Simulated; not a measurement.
# C_i (10-fold void) (+1) in a 128-atom cell of C (Fd-3m), part 2 of 2

How does the lattice of C (Fd-3m) respond to C_i (10-fold void) at charge +1, and which states lie at the filling edge? The model is a cell of 128 host atoms with 1 C put in.

Plane-wave PAW DFT, PBEsol; relaxation and single points of a defect supercell at fixed charge in a uniform background.

So far. Step 2 (Relaxation, PBEsol): Among the atoms that came to bonding distance: C24–C129 1.29 Å (from 1.78).

## 3. Single point

Level of this step: plane-wave PAW DFT, PBEsol; single point of a charged defect supercell on the structure relaxed with PBEsol.

The relaxed structure is kept and the sampling changed to a 2×2×2 shifted mesh. This run also reports how far each state near the gap is spread, and the spin density at the nuclei.

The sampling is now a 2×2×2 shifted mesh.

qp1_M1.point/input.yaml

```yaml
crystal:
  checkpoint: "../qp1_M1.relax.run"
  host: checkpoint
total_charge: 1
basis:
  ecutwfc: 420
  xc_grid: 2
hamiltonian:
  xc: pbesol
kpoints:
  mp_grid: { grid: [2, 2, 2], shift: [0.5, 0.5, 0.5] }
magnetization:
  spin_polarized: true
  initial_magnetization: 1
  spin_locking: { lock_magnetization: hard }
scf:
  occupations: { method: fermi_dirac, width: 0.01 }
  max_iter: 80
output:
  forces: true
  eigenvalues: true
  charged_corrections:
    epsilon: 5.87
    static_epsilon: 5.87
    defect_position: [0.1875, 0.6875, 0.6875]
  eigenstates: { localisation: true }
  populations: true
  efg: {}
checkpoint:
  read: "../qp1_M1.relax.run"
  write: "../qp1_M1.point.run"
  compress: false
  write_wavefunctions: false
  write_every: 100000
```

Run with:

```bash
> dft run input.yaml --threads 8 --pin off --max-ram 22609MiB --backend cpu --events-out ev --progress --plain --runs-dir out
```

Numbers of over 12 decimals in the logs are rounded to 6 here.

The program printed:

```text
[...]
crystal.checkpoint: the structure is that of <dir>, a `relax` run, at its step 13: its result, under pbesol at a charge of 1 e; 129 atoms read, 0 with a starting moment; crystal.structure_sha256 for this input is
[...]
Crystal: 129 atoms, lattice volume = 718.125 Å³
Basis set: ecut = 420 eV, 14163 PW (Γ), exchange–correlation on 144×144×144 points (8 copies of the dense FFT grid, shifted against one another)
Bands: 387, of which v1, the nominal top of the filled ones, is band 258 counted from 1 (257 counted from 0)
Symmetry: 1 space group operations
[...]
k-points: 4 of 8 (time reversal used)
[...]
Stability of the state it starts from, as read at its close in the collinear treatment: not read negative (Ritz values of 1 − χ₀K, real part plus size of imaginary part, from 1.1 to 2.6, by its mixing steps under no symmetry); [...]
Starting moments: Σ|m| = 1 μB on 129 of 129 sites; this step starts from the density that it was given
[...]
iter 1 solved again at ethr=5.78e-6 eV; its pass at ethr=3.10e-3 eV (dr2=2.98e-2 eV) is discarded
[...]
SCF iter   9: F=-31823.370454 eV  HF=-31823.370454 eV  |F-HF|=1.06e-9  |Δ(HF+E_count)|=  7.28e-10  Δρ=4.92e-7 (↑4.92e-7 ↓8.28e-8)  dr2=1.77e-9  dr2_m=4.60e-10  M=1.000 μB ∫|m|=1.080 μB  ethr=4.58e-12  ⟨swp⟩=2.9  Hψ=5455  notcnv=0
SCF 1 converged in 9 iterations: F = -31823.370454 eV  dr2 = 1.77e-9
[...]
SCF converged after 9 iterations
[...]
Magnetization: 1.0000 μB (258.0000 up, 257.0000 down)
Absolute magnetization: 1.0815 μB (∫|ρ↑−ρ↓|, with the PAW one-centre terms)
[...]
Per-site moments (μB) at R_I (Å): [(6.4387397062218715e-6, 0.633518), (-0.000157123, 0.626217), (5.3296884254451914e-5, 0.632047), [... 126 left out ...]
Free energy (F): -31823.370454 eV
[...]
Internal energy: -31823.370454 eV  (E = F + TS)
E sigma→0 (E₀):  -31823.370454 eV
Entropy (-TS):   -0.000000 eV (-0.000 meV/atom)
Fermi energy:    14.363212 (↑ 14.363212, ↓ 14.077452) eV
[...]
--- Forces (eV/Å), atoms counted from 1 ---
  atom   1  C      0.03393639     0.03893513     0.03074306
  atom   2  C     -0.04162336    -0.03611954    -0.02390175
  [... 27 atoms left out ...]
  atom  30  C     -0.03790693    -0.05163738    -0.06908971
  atom  31  C      0.19174116    -0.04851528     0.11146449
  atom  32  C     -0.02946278    -0.09648537    -0.01606337
  [... 21 atoms left out ...]
  atom  54  C     -0.03934463    -0.12751750    -0.06371932
  atom  55  C     -0.00679573     0.20181981     0.02767055
  atom  56  C     -0.07277278    -0.02612232    -0.02479976
  [... 4 atoms left out ...]
  atom  61  C      0.03178336     0.02403399     0.05626171
  atom  62  C     -0.03539535    -0.03603246    -0.03275637
  atom  63  C      0.03612731     0.03035908     0.01874173
  [... 65 atoms left out ...]
  atom 129  C     -0.02682772     0.03079020    -0.23494906
  max |Σ_I F_I| component: 1.16e-5 eV/Å
--- PAW observables at the nuclei: V_zz in 10²¹ V/m², potentials from the cell's mean, atoms counted from 1 ---
  [... 58 lines on atoms farther from the defect left out ...]
  atom  30  C  V_zz =    -0.597182   η = 0.2309   by run symmetry: allowed
            electrostatic potential = -419.361452 V   contact ρ = 859.306910 e/Å³   contact ρ_s (e/Å³): all electrons +0.132548, valence +0.159166
  atom  31  C  V_zz =    -0.867665   η = 0.3688   by run symmetry: allowed
[...]
atom  32  C  V_zz =    +0.897790   η = 0.4054   by run symmetry: allowed
[...]
atom  54  C  V_zz =    +0.787717   η = 0.5694   by run symmetry: allowed
[...]
atom  55  C  V_zz =    -0.796722   η = 0.4281   by run symmetry: allowed
[...]
atom  56  C  V_zz =    -0.593291   η = 0.3905   by run symmetry: allowed
[...]
atom  61  C  V_zz =    -0.482840   η = 0.9229   by run symmetry: allowed
[...]
atom  62  C  V_zz =    +0.282076   η = 0.4084   by run symmetry: allowed
[...]
atom  63  C  V_zz =    -0.465602   η = 0.9712   by run symmetry: allowed
[...]
atom 129  C  V_zz =    +4.947354   η = 0.6471   by run symmetry: allowed
[...]
--- Charged-cell corrections in eV (Makov–Payne, q = +1.000 e, ε = 5.870) ---
[...]
E_corr1          = +0.395600  (monopole, q²α_M/2εL)
[...]
--- Band table (eV; the first three rows and the last of 8) ---
[...]
[... further k-points left out ...]
--- Löwdin populations: 129 sites ---
  site symbol       q [e]    m [muB]
     0      C      3.9833     0.0000
     1      C      3.9779    -0.0002
  [... 27 atoms left out ...]
    29      C      3.9687     0.0282
    30      C      3.9673     0.0085
    31      C      3.9621     0.0022
  [... 21 atoms left out ...]
    53      C      3.9628     0.0025
    54      C      3.9684     0.0097
    55      C      3.9680     0.0288
  [... 4 atoms left out ...]
    60      C      3.9899     0.0019
    61      C      3.9849     0.0010
    62      C      3.9900     0.0021
  [... 65 atoms left out ...]
   128      C      3.8465     0.3661
  spilling = 0.003329 (of n_electrons = 515.000000)
```

Wall time 2.9 min (8 threads of Arm Neoverse V2, shared host); peak memory 9.3 GiB.

Reading the cycles: dr2 is the Hartree energy of the density residual (eV), the measure of convergence; HF is the Harris–Foulkes estimate of the energy, which meets the free energy F at convergence.

Under PBEsol at a 2×2×2 shifted mesh the largest force component on this structure is 0.23 eV/Å, so it isn't at rest in these settings.

From eigenstates.tsv, first k-point; energies on the run's zero. The participation number counts the atoms that a state is spread over, of 129; bands count from 0.

| spin | band | energy (eV) | occupation | participation | largest share on | share |
| --- | --- | --- | --- | --- | --- | --- |
| down | 251 | 12.169 | 1.00 | 115.8 | C17 | 0.01 |
| down | 252 | 12.304 | 1.00 | 121.6 | C70 | 0.01 |
| down | 253 | 12.386 | 1.00 | 125.1 | C65 | 0.01 |
| down | 254 | 12.852 | 1.00 | 122.7 | C67 | 0.01 |
| down | 255 | 13.315 | 1.00 | 122.6 | C99 | 0.01 |
| down | 256 | 13.399 | 1.00 | 125.8 | C69 | 0.01 |
| down | 257 | 14.797 | 0.00 | 6.9 | C129 | 0.26 |
| down | 258 | 15.197 | 0.00 | 7.0 | C24 | 0.26 |
| down | 259 | 17.967 | 0.00 | 108.9 | C129 | 0.02 |
| down | 260 | 18.007 | 0.00 | 114.4 | C23 | 0.02 |
| down | 261 | 18.182 | 0.00 | 121.5 | C128 | 0.01 |
| up | 252 | 12.292 | 1.00 | 120.9 | C70 | 0.01 |
| up | 253 | 12.379 | 1.00 | 124.7 | C65 | 0.01 |
| up | 254 | 12.835 | 1.00 | 121.2 | C129 | 0.01 |
| up | 255 | 13.287 | 1.00 | 116.6 | C24 | 0.03 |
| up | 256 | 13.389 | 1.00 | 125.6 | C69 | 0.01 |
| up | 257 | 14.035 | 1.00 | 7.9 | C129 | 0.25 |
| up | 258 | 14.527 | 0.00 | 7.3 | C24 | 0.25 |
| up | 259 | 17.940 | 0.00 | 90.9 | C129 | 0.03 |
| up | 260 | 17.984 | 0.00 | 109.7 | C23 | 0.02 |
| up | 261 | 18.175 | 0.00 | 121.4 | C128 | 0.01 |
| up | 262 | 18.201 | 0.00 | 119.6 | C18 | 0.01 |

Under PBEsol at the first k-point of a 2×2×2 shifted mesh, the highest filled state is spin up, spread over 8 of 129 atoms, and the lowest empty one, 0.49 eV above it, is spin up, spread over 7 of 129 atoms.

Valence electrons by atom (Löwdin), nearest atoms first, with the excess over far atoms of the same element, which can also hold differences between inequivalent host sites (the log counts sites from 0):

| atom | distance from the centre (Å) | electrons | excess |
| --- | --- | --- | --- |
| C129 | 1.12 | 3.847 | -0.135 |
| C31 | 1.49 | 3.967 | -0.014 |
| C55 | 1.50 | 3.968 | -0.013 |
| C61 | 1.60 | 3.990 | 0.009 |
| C63 | 1.60 | 3.990 | 0.009 |
| C32 | 1.81 | 3.962 | -0.019 |
| C54 | 1.81 | 3.963 | -0.019 |
| C62 | 1.83 | 3.985 | 0.004 |

The largest moments in the atoms' spheres: C24 0.13, C129 0.13, C56 0.02, C120 0.02, C10 0.02, C30 0.02 μB.

Isotropic hyperfine couplings from the contact spin densities (Fermi contact term with core polarisation, no dipolar part), the largest:

| atom | isotope | distance from the centre (Å) | contact spin density (e/Å³) | A (MHz) |
| --- | --- | --- | --- | --- |
| C120 | 13C | 4.08 | 0.136 | 22.7 |
| C56 | 13C | 1.85 | 0.136 | 22.6 |
| C10 | 13C | 4.08 | 0.133 | 22.1 |
| C30 | 13C | 1.84 | 0.133 | 22.1 |
| C31 | 13C | 1.49 | 0.121 | 20.2 |
| C17 | 13C | 3.15 | 0.117 | 19.4 |
| C23 | 13C | 3.14 | 0.114 | 19.0 |
| C55 | 13C | 1.50 | 0.113 | 18.8 |
| C24 | 13C | 2.41 | 0.0834 | 13.9 |
| C129 | 13C | 1.12 | 0.0806 | 13.4 |

From the caveats of place-levels on the PBEsol run of this state at a 2×2×2 shifted mesh, each cut to its opening words:

- charge +1 (1 μB): its displacements don't fall off away from the defect: farther atoms stand 0.013 Å off the host's places

## 4. Summary of results

| Property | Result |
| --- | --- |
| charge | +1 |
| total moment | 1.00 μB, locked in the input |
| energy gained in the first finished relaxation of this state as set up | 17.50 eV, from the start as set up |
| largest displacement from the places given at the start | 1.12 Å |
| neighbours of C129 | C 1.29, C 1.40, C 1.40, C 2.17, C 2.18, C 2.18, C 2.19, C 2.21, C 2.21 Å |
| correction by place-levels, image charge and alignment (PBEsol) | 0.46 eV |
| highest filled state at the first k-point | spin up, spread over 8 of 129 atoms |
| lowest empty state at the first k-point | 0.49 eV above it, spin up, spread over 7 of 129 atoms |

What this shows: At charge +1 the cell relaxes by 17.50 eV from its start (a figure that depends in part on that start) in its first finished relaxation; after the last one (PBEsol) atoms stand up to 1.12 Å from the places given at the start; at the first k-point the highest filled state is spread over 8 of 129 atoms and the lowest empty one lies 0.49 eV above it. place-levels (PBEsol) holds charge +1 at 1 μB, and puts (+2/+1) at 0.00 eV (with band filling) and (+1/0) at 0.86 eV above the valence top, with a gap of 4.02 eV. The energy fell by 17.502 eV from the randomly displaced start; against the sites as typed, C129 ends farthest off, by 1.12 Å, once the mean shift is taken out. C129 ends 1.12 Å from where it was put, so the defect's name tells the start alone. Against a neutral run at the same places, place-levels reads the difference in charge as narrow (0.86 Å where it is widest against the cell, wide from 1.42 Å); the carrier so read can be that of either run. Keep in mind: PBEsol makes the gap too small and tends to spread out bound carriers; force components of up to 0.23 eV/Å remain in a run at the final settings.

[Logs are printed without paths, hosts, clocks, repeated set-up lines and the standing remarks that a program may print on its own settings, such as how far it seeks lower states.]

[Hosts, paths, dates, database ids (printed as entryN), source tags and the programs' standing remarks are cut or masked in the printed files.]

[A defect's name tells the site on which it was built; relaxed atoms can leave that site.]

[For some hosts the program warned that the k-mesh of the response run may be too coarse for force constants and the static dielectric constant; such warnings are not shown here.]
